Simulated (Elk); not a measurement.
# Double counting and the size of U in CmBi

Wanted: spin and orbital moments of CmBi under several sizes and forms of the Hubbard term.

Method: PBE; all-electron APW+lo, Dirac cores, scalar-relativistic bands with second-variational spin-orbit coupling, in Elk 11.2.3 (patched build).

Most raw output is cut from this account.

## (1) Starting point

It takes space group Fm-3m (No. 225, cubic). Conventional cell: a = 6.328 Å, b = 6.328 Å, c = 6.328 Å, α = 90.00°, β = 90.00°, γ = 90.00°. Nearest to Cm lie 6 Bi at 3.16 Å. Nearest to Bi lie 6 Cm at 3.16 Å. Farther neighbours are not listed.

## (2) No U

The run without a Hubbard term is the reference.

Moments are seeded by fields in the spheres (the last three columns under atoms), set against the wanted direction and reduced each loop.

Input file elk.in:

```
tasks
  0
  15

xctype
  20

rgkmax
  7.0

nempty
  12

swidth
  0.001

reducebf
  0.7

epsengy
  1e-05

maxscl
  150

lmaxi
  3

spinorb
  .true.

cmagz
  .true.

spinpol
  .true.

sppath
  './'

avec
  0.00000000000 5.97909345832 5.97909345832
  5.97909345832 0.00000000000 5.97909345832
  5.97909345832 5.97909345832 0.00000000000

atoms
  2
  'Cm.in'
  1
  0.5000000000 0.5000000000 0.5000000000   0.000000 0.000000 -0.750000
  'Bi.in'
  1
  0.0000000000 0.0000000000 0.0000000000   0.000000 0.000000 0.000000

ngridk
  6 6 6
```

The run is started by

```sh
> OMP_NUM_THREADS=2 elk
```

The job ended after 2.6 min (2 threads of Arm Neoverse V2, shared host; peak memory 0.26 GiB; 5.2 min of CPU time).

This step gave:

```yaml
density_of_states_at_the_fermi_level: 2.366 states/eV/cell
moment_between_the_spheres: 0.1766 μB
magnetization: 6.575 μB
final_state: ferromagnetic
largest_moment: 6.469 μB
```

After 21 cycles the largest moment stands at 6.47 μB.

Orbital moment <L> in the sphere by atom:

```csv
atom,x (μB),y (μB),z (μB),size
Cm1,0.000,0.000,0.442,0.442
Bi2,0.000,0.000,-0.002,0.002
```

## (3) U = 4.00 eV, J = 0.50 eV on Cm f (fully localised)

Fully localised double counting pushes orbitals towards full or empty, which suits localised shells.

Edit elk.in of step 2 so:

```diff
@@ -3,2 +3,4 @@
   15
+  33
+  73
 
@@ -37,2 +39,5 @@
 
+tmwrite
+  .true.
+
 sppath
@@ -56 +61,12 @@
   6 6 6
+
+dft+u
+  1 1
+  1 3 0.146997 0.018375
+
+plot3d
+  0 0 0
+  1 0 0
+  0 1 0
+  0 0 1
+  23 23 23
```

The run is started by

```sh
> OMP_NUM_THREADS=2 elk
```

It took 5.3 min on 2 threads; peak memory 0.26 GiB.

This step gave:

* density of states at the Fermi level: 0.7053 states/eV/cell
* moment between the spheres: 0.1090 μB
* magnetization: 6.326 μB
* final state: ferromagnetic
* largest moment: 6.309 μB

The largest spin moment is -0.16 μB from that of the first run.

Orbital moment <L> in the sphere by atom:

```csv
atom,x (μB),y (μB),z (μB),size
Cm1,0.000,0.000,0.322,0.322
Bi2,0.000,0.000,-0.007,0.007
```

FDU.OUT:

```text

   1   3 : species, l
  0.1469970000     : F^(0)
  0.2190218280     : F^(2)
  0.1463390288     : F^(4)
  0.1082670863     : F^(6)
  0.1469970000     : U
  0.1837500000E-01 : J
```

In eV, for the first corrected species: U = 4.00, J = 0.50.

Tensor moments of the density matrix of the first corrected atom (TENSMOM.OUT, the program's normalisation), largest first:

```csv
k,p,r,magnitude,energy (Ha)
0,0,0,6.993,2.3e-4
0,1,1,6.129,-0.173
1,1,0,2.464,-0.0382
1,1,2,1.497,-0.0141
2,1,3,0.4820,-0.00135
2,1,1,0.2093,-2.5e-4
1,0,1,0.1820,-2.1e-4
3,1,4,0.1281,-7.5e-5
2,0,2,0.1060,3.3e-7
4,0,4,0.06077,-1.2e-5
```

Here k is the rank of the orbital part, p = 1 marks spin, 000 is the shell's charge, 011 its spin, 101 its orbital moment and 110 the spin–orbit term.

## (4) A Yukawa screening of 3 1/bohr on Cm f (fully localised)

Only the screening constant of the Yukawa potential is typed; U and J both come out of the radial functions.

Edit elk.in of step 3 so:

```diff
@@ -3,4 +3,2 @@
   15
-  33
-  73
 
@@ -63,10 +61,3 @@
 dft+u
-  1 1
-  1 3 0.146997 0.018375
-
-plot3d
-  0 0 0
-  1 0 0
-  0 1 0
-  0 0 1
-  23 23 23
+  1 4
+  1 3 3.000000
```

The run is started by

```sh
> OMP_NUM_THREADS=2 elk
```

Run time: 4.1 min. Hardware: 2 threads; peak memory 0.26 GiB; 7.9 min of CPU time.

This step gave:

```
density of states at the Fermi level : 0.8510 states/eV/cell
moment between the spheres           : 0.1438 μB
magnetization                        : 6.452 μB
final state                          : ferromagnetic
largest moment                       : 6.385 μB
```

The largest spin moment is -0.08 μB from that of the first run.

FDU.OUT:

```text

   1   3 : species, l
  0.6206228696E-01 : F^(0)
  0.1682472702     : F^(2)
  0.1668767032     : F^(4)
  0.1444040380     : F^(6)
  0.6206228696E-01 : U
  0.1814462873E-01 : J
   3.000000000     : screening length λ
```

In eV, for the first corrected species: U = 1.69, J = 0.49.

## (5) U = 6.00 eV, J = 0.50 eV on Cm f (fully localised)

The same form with other values shows how far the result hangs on them.

Edit elk.in of step 4 so:

```diff
@@ -61,3 +61,3 @@
 dft+u
-  1 4
-  1 3 3.000000
+  1 1
+  1 3 0.220496 0.018375
```

The run is started by

```sh
> OMP_NUM_THREADS=2 elk
```

It took 5.4 min on 2 threads; peak memory 0.26 GiB; 11 min of CPU time.

Read from the output:

| Property | Result |
| --- | --- |
| density of states at the Fermi level | 0.7105 states/eV/cell |
| moment between the spheres | 0.09866 μB |
| magnetization | 6.358 μB |
| final state | ferromagnetic |
| largest moment | 6.351 μB |

The largest spin moment is -0.12 μB from that of the first run.

## (6) U = 2.00 eV, J = 0.50 eV on Cm f (around mean field)

Around-mean-field double counting counts from equal filling of a spin's orbitals, which suits more itinerant shells.

Edit elk.in of step 5 so:

```diff
@@ -61,3 +61,3 @@
 dft+u
-  1 1
-  1 3 0.220496 0.018375
+  2 1
+  1 3 0.073499 0.018375
```

The run is started by

```sh
> OMP_NUM_THREADS=2 elk
```

It took 10 min on 2 threads; peak memory 0.27 GiB; 19 min of CPU time.

This step gave:

* density of states at the Fermi level: 1.609 states/eV/cell
* moment between the spheres: -0.08631 μB
* magnetization: -3.261 μB
* final state: ferromagnetic
* largest moment: 3.209 μB

The seeded moments ended reversed as a whole, which leaves the pattern as it was.

The largest spin moment is -3.26 μB from that of the first run.

## (7) Another try

An input with a fault is tried, to see how the program answers.

Edit elk.in of step 2 so:

```diff
@@ -2,3 +2,2 @@
   0
-  15
 
@@ -8,3 +7,3 @@
 rgkmax
-  7.0
+  4.0
 
@@ -23,3 +22,3 @@
 maxscl
-  150
+  100
 
@@ -56 +55,5 @@
   6 6 6
+
+dft+u
+  2 1
+  1 3 0.073499 0.018375
```

The run is started by

```sh
> OMP_NUM_THREADS=2 elk
```

Elapsed: 5 min, on 2 threads; peak memory 0.25 GiB.

The run was cut off at its time limit.

The fault put into the input: a cutoff far too low.

After 32 loops the RMS change of the potential stands at 8e-06 Ha, and it does not fall steadily.

So small a basis of waves describes the states badly; the cutoff must rise until moments and differences stand still.

## (8) Side by side

```csv
Hubbard term,state,largest spin moment (μB),its orbital moment (μB),CPU time
none,ferromagnetic,6.469,0.442,5.2 min
"U = 4.00 eV, J = 0.50 eV on Cm f (fully localised)",ferromagnetic,6.309,0.322,11 min
a Yukawa screening of 3 1/bohr on Cm f (fully localised),ferromagnetic,6.385,0.327,7.9 min
"U = 6.00 eV, J = 0.50 eV on Cm f (fully localised)",ferromagnetic,6.351,0.297,11 min
"U = 2.00 eV, J = 0.50 eV on Cm f (around mean field)",ferromagnetic,3.209,1.807,19 min
```

## (9) Results

```json
{
  "range of the spin moment": "3.21 to 6.47 μB",
  "range of the orbital moment": "0.30 to 1.8 μB"
}
```

**Reading.** Over the forms that converged the largest spin moment runs from 3.21 to 6.47 μB. Against no U, U = 4.00 eV, J = 0.50 eV on Cm f in the fully localised form lowers the moment by 0.16 μB. Total energies under different Hubbard terms can't be compared. Open f shells have many stationary orbital fillings, so the state need not be the lowest.

[Logs and program files are shortened in this print: banners, set-up blocks, solver, clock and traceback lines can be left out without a mark of their own.]

[Logs are printed without paths, hosts, clocks, repeated set-up lines and the standing remarks that a program may print on its own settings, such as how far it seeks lower states.]

[Hosts, paths, dates, database ids (printed as entryN), source tags and the programs' standing remarks are cut or masked in the printed files.]

[Where a cell is said to come from a database of computed structures, the database is the Materials Project.]
